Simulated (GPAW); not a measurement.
**The (100) face of bcc Rb (6-atom slab): surface electronic structure**

Wanted: the bands by layer, the work function or ionisation potential, and valence spectra of the (100) face of bcc Rb (6-atom slab).

Method: DFT, PBEsol, PAW datasets of GPAW, plane waves, scalar-relativistic, in GPAW 26.7.0.

## (1) The starting structure

The cell holds 6 atoms: 6 Rb. Cell: a = 5.605 Å, b = 5.605 Å, c = 30.012 Å, α = 90.0°, β = 90.0°, γ = 90.0°. It derives from Rb. How the cell was made: stoichiometric; both faces alike. Regions: L1, 1 atom (1 Rb); L2, 1 atom (1 Rb); L3, 1 atom (1 Rb); rest, 3 atoms (3 Rb). Vacuum lies along c.

Structure file:

```
Rb
1.0
     5.60500    0.00000    0.00000
     0.00000    5.60500    0.00000
     0.00000    0.00000   30.01250
Rb
6
Direct
  0.00000 0.00000 0.73344
  0.50000 0.50000 0.64007
  0.00000 0.00000 0.54669
  0.50000 0.50000 0.45331
  0.00000 0.00000 0.35993
  0.50000 0.50000 0.26656
```

## (2) Relaxing the atoms

The cut or typed positions aren't at rest, and spectra shift with geometry, so the relaxation comes first. 2 atoms are held to stand for the bulk.

The input, run.py:

```python
import json
import numpy as np
from ase import Atoms
from ase.parallel import paropen
from gpaw import GPAW, PW, FermiDirac, Mixer, MixerDif, setup_paths
from ase.constraints import FixAtoms
from ase.optimize import BFGS

setup_paths.insert(0, '.')
atoms = Atoms(['Rb', 'Rb', 'Rb', 'Rb', 'Rb', 'Rb'],
              cell=[[5.605, 0.0, 0.0], [0.0, 5.605, 0.0], [0.0, 0.0, 30.0125]],
              scaled_positions=[[1.0, 1.0, 0.733444], [0.5, 0.5, 0.640067], [1.0, 1.0, 0.546689], [0.5, 0.5, 0.453311], [1.0, 1.0, 0.359933], [0.5, 0.5, 0.266556]],
              pbc=(True, True, True))
params = dict(mode=PW(420),
              xc='PBEsol',
              kpts={'size': (6, 6, 1), 'gamma': True},
              occupations=FermiDirac(0.05),
              nbands=-8,
              maxiter=200,
              txt='gs.txt',
              mixer=Mixer(0.05, 8, 80))
atoms.set_constraint(FixAtoms([2, 3]))
atoms.calc = calc = GPAW(**params)
opt = BFGS(atoms, trajectory='relax.traj', logfile='relax.log')
done = opt.run(fmax=0.03, steps=45)
atoms.get_potential_energy()
ef = calc.get_fermi_level()
nk, ns = len(calc.get_ibz_k_points()), calc.get_number_of_spins()
out = dict(free=atoms.get_potential_energy(force_consistent=True), ef=ef, nel=calc.get_number_of_electrons(), cell=atoms.cell[:], frac=atoms.get_scaled_positions(wrap=False),
           eig=[[calc.get_eigenvalues(k, s) for k in range(nk)] for s in range(ns)], forces=atoms.get_forces(apply_constraint=False), done=bool(done))
out['v'] = calc.get_electrostatic_potential().mean(axis=(0, 1))
with paropen('out.json', 'w') as f:
    json.dump(out, f, default=lambda a: a.tolist())
```

Run with:

```sh
> gpaw-setup -f PBEsol Rb > setup.log
> OMP_NUM_THREADS=1 mpirun -n 4 gpaw python run.py > run.log
```

Numbers of over 12 decimals in the logs are rounded to 6 here.

The log of the run:

```text
__  _  _
 | _ |_)|_||  |
 |__||  | ||/\| - 26.7.0

units:  Angstrom and eV
cores:  4
OpenMP: True

Versions:

Paths:

Git-hashes:

OMP_NUM_THREADS: 1

Environment variables:
  GPAW_CPUPY:          False
  GPAW_DEBUG:          False
  GPAW_MPI_BACKEND:    cgpaw
  GPAW_MPI_OPTIONS:    None
  GPAW_NO_C_EXTENSION: False
  GPAW_NO_GPU_MPI:     False
  GPAW_TRACE:          False
  GPAW_USE_GPUS:       False

Input parameters:
  mode=PW(ecut=420.0),
  kpts=MonkhorstPack(size=(6, 6, 1), gamma=True),
  maxiter=200,
  mixer=Pulay(name='pulay', nmaxold=8, beta=0.05, weight=80, sigma=0.015, g_ss=None),
  nbands=-8,
  occupations=Occupations(name='fermi-dirac', width=0.05, fixmagmom=False),
  xc=XC(name='PBEsol')

Diagonalizing LCAO Hamiltonian
Converting LCAO to pw mode
    .-------------.
   /|             |
  / |             |
 *  |             |
 |  |             |
 |  |             |
 |  |             |
 |  |             |
 |  |             |
 |  |             |
 |  |             |
 |  |             |
 |  |             |
 Rb |             |
 |  |             |
 |  |    Rb       |
 |  |             |
 |  |             |
 |  |             |
 |  |             |
 Rb |             |
 |  |             |
 |  |    Rb       |
 |  |             |
 |  |             |
 |  |             |
 |  |             |
 Rb |             |
 |  |             |
 |  |    Rb       |
 |  |             |
 |  |             |
 |  |             |
 |  |             |
 |  |             |
 |  |             |
 |  |             |
 |  .-------------.
 | /             /
 |/             /
 *-------------*

Atoms  # Å, Bohr magnetons
|   | symbol |        x |        y |         z |    initial magnetic moments |
|---|--------|----------|----------|-----------|-----------------------------|
| 0 |     Rb | 5.605000 | 5.605000 | 22.012488 | ( 0.0000,  0.0000,  0.0000) |
| 1 |     Rb | 2.802500 | 2.802500 | 19.210011 | ( 0.0000,  0.0000,  0.0000) |
| 2 |     Rb | 5.605000 | 5.605000 | 16.407504 | ( 0.0000,  0.0000,  0.0000) |
| 3 |     Rb | 2.802500 | 2.802500 | 13.604996 | ( 0.0000,  0.0000,  0.0000) |
| 4 |     Rb | 5.605000 | 5.605000 | 10.802489 | ( 0.0000,  0.0000,  0.0000) |
| 5 |     Rb | 2.802500 | 2.802500 |  8.000012 | ( 0.0000,  0.0000,  0.0000) |

Unit cell  # Å
| periodic |        x |        y |         z |   lengths |    angles |
|----------|----------|----------|-----------|-----------|-----------|
|      yes | 5.605000 | 0.000000 |  0.000000 |  5.605000 | 90.000000 |
|      yes | 0.000000 | 5.605000 |  0.000000 |  5.605000 | 90.000000 |
|      yes | 0.000000 | 0.000000 | 30.012500 | 30.012500 | 90.000000 |

Number of symmetries: 8
Symmetry operations  # r_c * U_cc + t_c -> r_c
|   | kind |            matrix            |
|---|------|------------------------------|
| 0 |  E   |  1, 0, 0,  0, 1, 0,  0, 0, 1 |
| 1 |  σ   |  1, 0, 0,  0,-1, 0,  0, 0, 1 |
| 2 |  σ   |  0, 1, 0,  1, 0, 0,  0, 0, 1 |
| 3 |  C4  |  0, 1, 0, -1, 0, 0,  0, 0, 1 |
| 4 |  C4  |  0,-1, 0,  1, 0, 0,  0, 0, 1 |
| 5 |  σ   |  0,-1, 0, -1, 0, 0,  0, 0, 1 |
| 6 |  σ   | -1, 0, 0,  0, 1, 0,  0, 0, 1 |
| 7 |  C2  | -1, 0, 0,  0,-1, 0,  0, 0, 1 |

BZ-sampling:
  Number of BZ points: 36
  Number of IBZ points: 10

  Monkhorst-Pack size: [6, 6, 1]
  Monkhorst-Pack shift: [0.083333, 0.083333, 0.0]

K-points  # in reciprocal-cell coordinates
|   |                                coordinates |     weight |
|---|--------------------------------------------|------------|
| 0 | (  0.00000000,   0.00000000,   0.00000000) | 0.02777778 |
| 1 | (  0.16666667,   0.00000000,   0.00000000) | 0.11111111 |
| 2 | (  0.16666667,   0.16666667,   0.00000000) | 0.11111111 |
| 3 | (  0.33333333,   0.00000000,   0.00000000) | 0.11111111 |
| 4 | (  0.33333333,   0.16666667,   0.00000000) | 0.22222222 |
| 5 | (  0.33333333,   0.33333333,   0.00000000) | 0.11111111 |
| 6 | (  0.50000000,   0.00000000,   0.00000000) | 0.05555556 |
| 7 | (  0.50000000,   0.16666667,   0.00000000) | 0.11111111 |
| 8 | (  0.50000000,   0.33333333,   0.00000000) | 0.11111111 |
| 9 | (  0.50000000,   0.50000000,   0.00000000) | 0.02777778 |

Plane wave coefficients: 18462
Cutoff: 420.0 eV

Spin-components: 1 (collinear spins)
Bands:           35
Projectors:      30
Spin-degeneracy: 2
Datatype:        complex128

  Storage: CPU
  Wave functions: 103_314_400 bytes (25_828_600 per core)
  Projectors: 59_036_800 bytes (14_759_200 per core)

Parallelization:
  kpt:    2
  domain: 2
  band:   1

Density:
  Valence electrons: 54.0
  Components: 1
  Grid points: [ 27  27 144]
  Charge: 0.0  # |e|

Potential:
  Grid points: [ 27  27 144]

species:
  Rb:
    name:    Rubidium
    Z:       37.0
    valence: 9
    core:    28
    charge:  0.0  # [|e|]
    compensation charges:
      type: gauss
      rc: 0.38  # [Å]
      lmax: 2
    cutoffs:
      filter: 2.43  # [Å]
      core: 1.99  # [Å]
    projectors
    | kind |    occ | energy [eV] | rcut [Å] |
    |------|--------|-------------|----------|
    |   4s |  2.000 |     -31.891 |    1.376 |
    |   5s |  1.000 |      -2.222 |    1.376 |
    |   4p |  6.000 |     -15.981 |    1.270 |
    |    p |        |      11.231 |    1.270 |
    |    d |        |       0.000 |    1.217 |

    Using partial waves for Rb as LCAO basis

Reference energy: -486317.590318  # eV

eigensolver:
  PPCG
  Converge bands: occupied
  niter=2

density mixing:
  Pulay-Mixer
  Linear mixing parameters: 0.05
  Old densities: 8
  Fourier metric: weight=80, sigma=0.015

occupation numbers:
  Fermi-Dirac:
    width: 0.0500  # eV

poisson solver:
  ecut: 3360.0  # eV

xc functional:
  name: PBEsol with 2 nearest neighbor stencil

Initialization done in: 3.520 s

convergence criteria:
- Maximum [total energy] change in last 3 cyles: 0.0005 eV / valence electron
- Maximum integral of absolute [dens]ity change: 0.0001 electrons / valence electron
- Maximum integral of absolute [eigenst]ate change: 4e-08 eV^2 / valence electron
maximum number of iterations: 200

SCF iterations
|iter     |     time |      energy | eigst |  dens |
|---------|----------|-------------|-------|-------|
|iter:   1|       0s |   -6.396295 | -0.31 |       |
|iter:   2|       3s |   -6.320610 | -2.11 | -1.25 |
|iter:   3|       5s |   -5.940860 | -2.72 | -1.29 |
|iter:   4|       7s |   -5.537805 | -2.22 | -1.42 |
|iter:   5|       9s |   -5.526297 | -3.59 | -1.71 |
|iter:   6|      11s |   -5.532945c| -4.09 | -1.74 |
|iter:   7|      13s |   -5.536966c| -4.16 | -1.88 |
|iter:   8|      15s |   -5.538794c| -4.10 | -2.04 |
|iter:   9|      17s |   -5.539114c| -4.99 | -2.70 |
|iter:  10|      19s |   -5.539173c| -6.29 | -3.07 |
|iter:  11|      21s |   -5.539296c| -6.30 | -3.20 |
|iter:  12|      23s |   -5.539302c| -7.67c| -4.05c|

Converged in 12 steps
SCF loop duration: 24.683 s (2.057 s/step)
Energy contributions relative to reference atoms: (reference = -486317.590318)

Energy contributions:
  Kinetic:           6.000147
  Coulomb:          -5.090577
  Zero:             -0.204598
  External:          0.000000
  Xc:               -6.224143
  Entropy:          -0.040263
  Spinorbit:         0.000000
  ----------------------------
  Free energy:      -5.559433
  Extrapolated:     -5.539302

dipole moment: (-64.323276, -64.323276, 0.000285)  # |e|*Ang

Fermi level: -0.211
Eigenvalues  # (at kpt = [0.000, 0.000, 0.000])
| band index |      eig [eV] | occ [0-2] |
|------------|---------------|-----------|
|          0 |       -29.356 |     2.000 |
|        ... |               |           |
|         20 |       -13.094 |     2.000 |
|         21 |       -13.094 |     2.000 |
|         22 |       -13.088 |     2.000 |
|         23 |       -13.088 |     2.000 |
|         24 |        -2.108 |     2.000 |
|         25 |        -1.769 |     2.000 |
|         26 |        -1.244 |     2.000 |
|         27 |        -0.580 |     1.999 |
|         28 |         0.085 |     0.005 |
|         29 |         0.676 |     0.000 |
|         30 |         1.124 |     0.000 |
|         31 |         1.217 |     0.000 |
|         32 |         1.330 |     0.000 |
|         33 |         1.382 |     0.000 |
|         34 |         1.907 |     0.000 |

No gap
No difference between direct/indirect transitions

Forces  # eV/Ang
|       x |       y |        z |
|---------|---------|----------|
| 0.00000 | 0.00000 | -0.01393 |  # Rb   0
| 0.00000 | 0.00000 | -0.02019 |  # Rb   1
| 0.00000 | 0.00000 |  0.01887 |  # Rb   2
| 0.00000 | 0.00000 | -0.01886 |  # Rb   3
| 0.00000 | 0.00000 |  0.02157 |  # Rb   4
| 0.00000 | 0.00000 |  0.00997 |  # Rb   5

Force computation time: 0.257  # s
```

It took 30 s on 4 MPI ranks of Intel Xeon Platinum 8488C (Sapphire Rapids), shared host.

Hardly anything moved in the relaxation; the energy changed by under 0.2 meV an atom.

This step gave:

| Property | Result |
| --- | --- |
| free energy | -5.559 eV |
| Fermi energy | -0.2111 eV |
| work function, upper face | 2.142 eV |
| work function, lower face | 2.142 eV |

[end of part 1 of 2]

[Logs are printed without paths, hosts, clocks, repeated set-up lines and the standing remarks that a program may print on its own settings, such as how far it seeks lower states.]

[Hosts, paths, dates, database ids (printed as entryN), source tags and the programs' standing remarks are cut or masked in the printed files.]

[Maps of the electrostatic potential energy from the unnamed code leave out the sawtooth potential of an applied field or a dipole correction, so their vacuum need not be flat; work functions include it.]
